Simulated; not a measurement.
# HfC (Fm-3m): modes against uniaxial strain along [110], part 2 of 2

Wanted: the shifts of the zone-centre modes of HfC (Fm-3m) with strain.

DFT LDA, scalar-relativistic, plane waves, PAW; PAW set soft_1.

So far, highest optical mode at the zone centre (no LO-TO term) (cm⁻¹): step 5 (modes at rest) 462; step 7 (strain 4 %) 484.

The database entry behind the starting cell differs from later determinations by our own check (about 0.2 % long), so it need not match the best structure at ambient conditions.

## (8) Relaxation of a member: uniaxial strain of -4 % along [110]

The cell takes a uniaxial strain of -4 % along [110]. The strained length and the angles are held, while the rest of the cell and the atoms relax.

File input.yaml:

```yaml
crystal:
  lattice:
    - [-0.056292923, 2.251210617, 2.2953894384]
    - [2.251210617, -0.056292923, 2.2953894384]
    - [2.1949176939, 2.1949176939, 0.0]
  atoms:
    - { symbol: C, position: [0.0, 0.0, 0.0] }
    - { symbol: Hf, position: [0.5, 0.5, 0.5] }
  conventional_axes: [[0, 0, 1], [1, -1, 0], [1, 1, -1]]
kpoints:
  mp_grid: { grid: [16, 16, 16] }
hamiltonian:
  xc: lda
  pseudopotentials: { kind: paw, paw: { folder: soft_1 }, xc_functional: pbe }
scf:
  occupations: { method: methfessel_paxton, width: 0.2 }
output:
  forces: true
  stress: true
  eigenvalues: true
relax:
  adjacent_minimum: "off"
  f_tol: 0.001
  max_steps: 60
  cell: { stress_tol: 0.01, fix: [a, angles] }
```

The run is started by

```console
$ dft run input.yaml --threads 4 --pin off --max-ram 10240MiB --backend cpu --events-out ev --progress --plain --runs-dir out
```

Numbers of over 12 decimals in the logs are rounded to 6 here.

The log of the run:

```text
[...]
Crystal: 2 atoms, lattice volume = 23.251 Å³
Basis set: ecut = 420 eV, 447 PW (Γ)
Bands: 19, of which v1, the nominal top of the filled ones, is band 15 counted from 1 (14 counted from 0)
Symmetry: 8 space group operations
[...]
k-points: 621 of 4096
[...]
k-point 620: bands = [... 11 lower, 9.1164, 17.1418, 17.6627, 19.6436, 20.1739, 25.4144, 26.9310, 26.9397]
--- Relaxed structure (5 steps of the walk, 5 accepted, 2 SCFs on fresh bases) ---
[...]
cell:  # Å, volume = 23.3575 Å³
    - [-0.060167, 2.255084, 2.298160]
    - [2.255084, -0.060167, 2.298160]
    - [2.194918, 2.194918, -4.781149041446503e-11]
  atoms:
    - { symbol: C, position: [0, 0, 0] }
    - { symbol: Hf, position: [0.500000, 0.500000, 0.500000] }
[key lines of the parts left out:]
SCF converged after 4 iterations
Free energy (F): -15722.454445 eV
Fermi energy:    19.790857 eV
P = ⅓ Tr σ = 6.5267 GPa (65.267 kbar)
```

It took 32 s on 4 threads of Arm Neoverse V1, shared host; peak memory 0.56 GiB.

Relaxation path:

```
step  energy less that of the first step (eV)  largest force component (eV/Å)  pressure (GPa)  volume (Å³)
   1                                   0.0000                          0.0000            7.85        23.25
   2                                   0.0000                          0.0000            5.58        23.43
   3                                  -0.0004                          0.0000            6.52        23.36
   4                                  -0.0004                          0.0000            6.53        23.36
  5*                                  -0.0006                          0.0000            6.53        23.36
   6                                  -0.0006                          0.0000            6.53        23.36
  7*                                  -0.0006                          0.0000            6.53        23.36
```

Relaxation steps marked * repeat the geometry before them on a plane-wave basis chosen anew for their cell, so energy and pressure can jump there.

Forces are held to the 8 operations that the run works with; a distortion that breaks them can't arise in this run.

```
conventional cell, symmetrised  before  after  change
                         a (Å)   3.104  3.104  -0.0 %
                         b (Å)   3.263  3.274  +0.3 %
                         c (Å)   4.591  4.596  +0.1 %
              volume (Å³/atom)   11.63  11.68  +0.5 %
```

The relaxed structure:

```cif
data_structure
_symmetry_space_group_name_H-M 'P 1'
_symmetry_Int_Tables_number 1
_cell_length_a 3.2203
_cell_length_b 3.2203
_cell_length_c 3.1041
_cell_angle_alpha 61.187
_cell_angle_beta 61.187
_cell_angle_gamma 61.111
_cell_volume 23.36
loop_
_atom_site_label
_atom_site_type_symbol
_atom_site_fract_x
_atom_site_fract_y
_atom_site_fract_z
_atom_site_occupancy
C1 C 0.00000 0.00000 0.00000 1
Hf2 Hf 0.50000 0.50000 0.50000 1
```

This step gave:

| Property | Result |
| --- | --- |
| pressure | 6.527 GPa |
| volume per atom | 11.68 Å³ |

The forces vanish by symmetry.

## (9) Modes of this member: uniaxial strain of -4 % along [110]

The zone-centre modes follow for uniaxial strain of -4 % along [110].

input.yaml, the sections that differ from step 8:

```yaml
crystal:
  lattice:
    - [-0.060166563, 2.2550842569, 2.2981601356]
    - [2.2550842569, -0.060166563, 2.2981601356]
    - [2.1949176939, 2.1949176939, 0.0]
  atoms:
    - { symbol: C, position: [0.0, 0.0, 0.0] }
    - { symbol: Hf, position: [0.5, 0.5, 0.5] }
output:
  eigenvalues: true
phonons:
  method: dfpt
# kpoints, hamiltonian, scf: as in step 8
# relax: removed
```

The log of the run:

```text
[...]
Crystal: 2 atoms, lattice volume = 23.358 Å³
Basis set: ecut = 420 eV, 463 PW (Γ), exchange–correlation on 48×48×48 points (8 copies of the dense FFT grid, shifted against one another)
Bands: 19, of which v1, the nominal top of the filled ones, is band 15 counted from 1 (14 counted from 0)
Symmetry: 8 space group operations
k-points: 1098 of 4096 (irreducible under 4 space group operations)
[...]
k-point 2: bands = [... 11 lower, 9.0499, 19.1274, 19.2323, 19.4466, 21.3529, 21.6152, 22.2633, 24.8788]
  k-point 1097: bands = [... 11 lower, 9.1164, 17.1418, 17.6627, 19.6436, 20.1739, 25.4144, 26.9310, 26.9397]
[...]
ASR residual: 2.099e-5 → 0.000e0 eV/Å²; symmetrization residual: 8.925e-7 eV/Å²
  ASR residual per site (eV/Å²): 2.10e-5 6.87e-6
  Γ frequencies (cm⁻¹): 0.00 0.00 0.00 439.54 472.63 527.25
[...]
[key lines of the parts left out:]
SCF converged after 11 iterations
Free energy (F): -15722.454446 eV
Fermi energy:    19.790857 eV
```

The job ended after 62 s (4 threads; peak memory 1.7 GiB; 3.9 min of CPU time).

Numbers from this step:

- sum-rule residual before enforcement: 2.10e-5 eV/Å²
- highest optical mode at the zone centre (no LO-TO term): 527.2 cm⁻¹
- lowest optical zone-centre mode: 439.5 cm⁻¹

Patterns of degenerate modes are one choice out of their space. Modes at Γ, with each element's share of the kinetic energy:

```
mode  frequency (cm⁻¹)  symmetry  C %  Hf %
   1               0.0  acoustic    6    94
   2               0.0  acoustic    6    94
   3               0.0  acoustic    6    94
   4             439.5       B1u   94     6
   5             472.6       B3u   94     6
   6             527.2       B2u   94     6
```

The lowest optical mode is real, 440 cm⁻¹, and the highest lies at 527.2 cm⁻¹.

For the highest optical mode at the zone centre (no LO-TO term), step 5 gave 462 cm⁻¹; this run, with strain -4 %, gives 527 cm⁻¹ (+14 %).

## (10) The series together

The members are set side by side, also those not shown above.

Stress is positive in compression; energies are extrapolated to zero smearing, and E0 is that at rest; the edges not held and the atoms are relaxed in each cell; all runs use 16×16×16 k points and Methfessel-Paxton smearing of 0.2 eV. State of the crystal along the series:

```
strain (%)  stress along the axis (GPa)  free strain along [-110] (%)  free strain along [001] (%)  E - E0 (meV/atom)
        -4                        19.58                         1.263                       0.5156              28.67
        -3                        14.39                        0.9242                       0.3944              15.83
        -2                         9.39                        0.6023                       0.2691              6.897
        -1                        4.593                        0.2945                       0.1386              1.691
         0                     0.007896                             0                            0                  0
         1                       -4.428                       -0.2767                      -0.1381              1.638
         2                       -8.762                       -0.5386                      -0.2733              6.497
         3                       -12.98                       -0.7851                      -0.4061              14.52
         4                          -17                        -1.018                       -0.543              25.56
```

Optical modes are counted from below at rest and tracked from member to member by their patterns, and modes that stay within 0.3 cm⁻¹ of each other stand once; labels, where given, are those at rest; the edges not held and the atoms are relaxed in each cell; all runs use 16×16×16 k points and Methfessel-Paxton smearing of 0.2 eV. Optical modes along the series:

```
strain (%)  optical mode 1 T1u, moving along [-110] (cm⁻¹)  optical mode 2 T1u, moving along [110] (cm⁻¹)  optical mode 3 T1u, moving along [001] (cm⁻¹)
        -4                                           527.2                                          472.6                                          439.5
        -3                                           512.6                                          470.4                                          446.5
        -2                                           496.8                                          468.2                                          452.6
        -1                                           479.9                                          465.5                                          457.7
         0                                           462.3                                          462.3                                          462.3
         1                                           444.6                                          458.1                                          467.1
         2                                           427.7                                          451.7                                          472.7
         3                                           411.2                                          441.6                                          478.4
         4                                           394.4                                          428.5                                          483.6
```

Value and slope at zero strain of a cubic (a lower polynomial where under five rows exist) through the rows within 2 % of rest. Slopes at rest:

```
                                   mode  frequency (cm⁻¹)  shift per percent of strain (cm⁻¹)  shift per GPa of compressive stress (cm⁻¹)
optical mode 1 T1u, moving along [-110]             462.3                              -17.76                                        3.94
 optical mode 2 T1u, moving along [110]             462.4                               -3.53                                        0.78
 optical mode 3 T1u, moving along [001]             462.3                                4.58                                       -1.02
```

## (11) Results

```
members                                                          : 9
highest optical mode at the zone centre (no LO-TO term), at rest : 462.3 cm⁻¹
Young’s modulus along [110]                                      : 450 GPa
optical mode 1 T1u, moving along [-110], shift per percent       : -17.76 cm⁻¹
optical mode 2 T1u, moving along [110], shift per percent        : -3.53 cm⁻¹
optical mode 3 T1u, moving along [001], shift per percent        : 4.58 cm⁻¹
```

The stress changes by 4.50 GPa for each percent, a Young’s modulus of 450 GPa along [110]. For each percent the free edges respond with -0.29 % along [-110] and -0.14 % along [001]. The strain lowers the symmetry: the level at 462.3 cm⁻¹ splits, into 527.2, 472.6 and 439.5 cm⁻¹ at -4 %. Within 2 % of rest optical mode 2 T1u, moving along [110] bends away from a straight line, so a single slope holds only near rest. The fastest shift in the table of slopes is -17.8 cm⁻¹ for each percent (optical mode 1 T1u, moving along [-110]), or 3.9 cm⁻¹ for each GPa of compressive stress. For small strain, the measured shift of a line that Raman or infrared light can see, divided by its slope, estimates the stress, if the state of stress is of this kind. These are harmonic frequencies at zero temperature: anharmonic shifts, linewidths and thermal expansion are left out. Spin-orbit coupling is left out, which can matter for the heavy elements here. With no gap, or one that is small against the smearing, the frequencies hang on the k mesh and the smearing, most of all near Kohn anomalies. The PAW files were made for PBE; the program adapts parts of them to the functional of the run, but their partial waves stay those of PBE, an approximation that was not tested in this session. Only the zone centre was solved, so an instability at another wavevector cannot show here.

[Logs are printed without paths, hosts, clocks, repeated set-up lines and the standing remarks that a program may print on its own settings, such as how far it seeks lower states.]

[Hosts, paths, dates, database ids (printed as entryN), source tags and the programs' standing remarks are cut or masked in the printed files.]
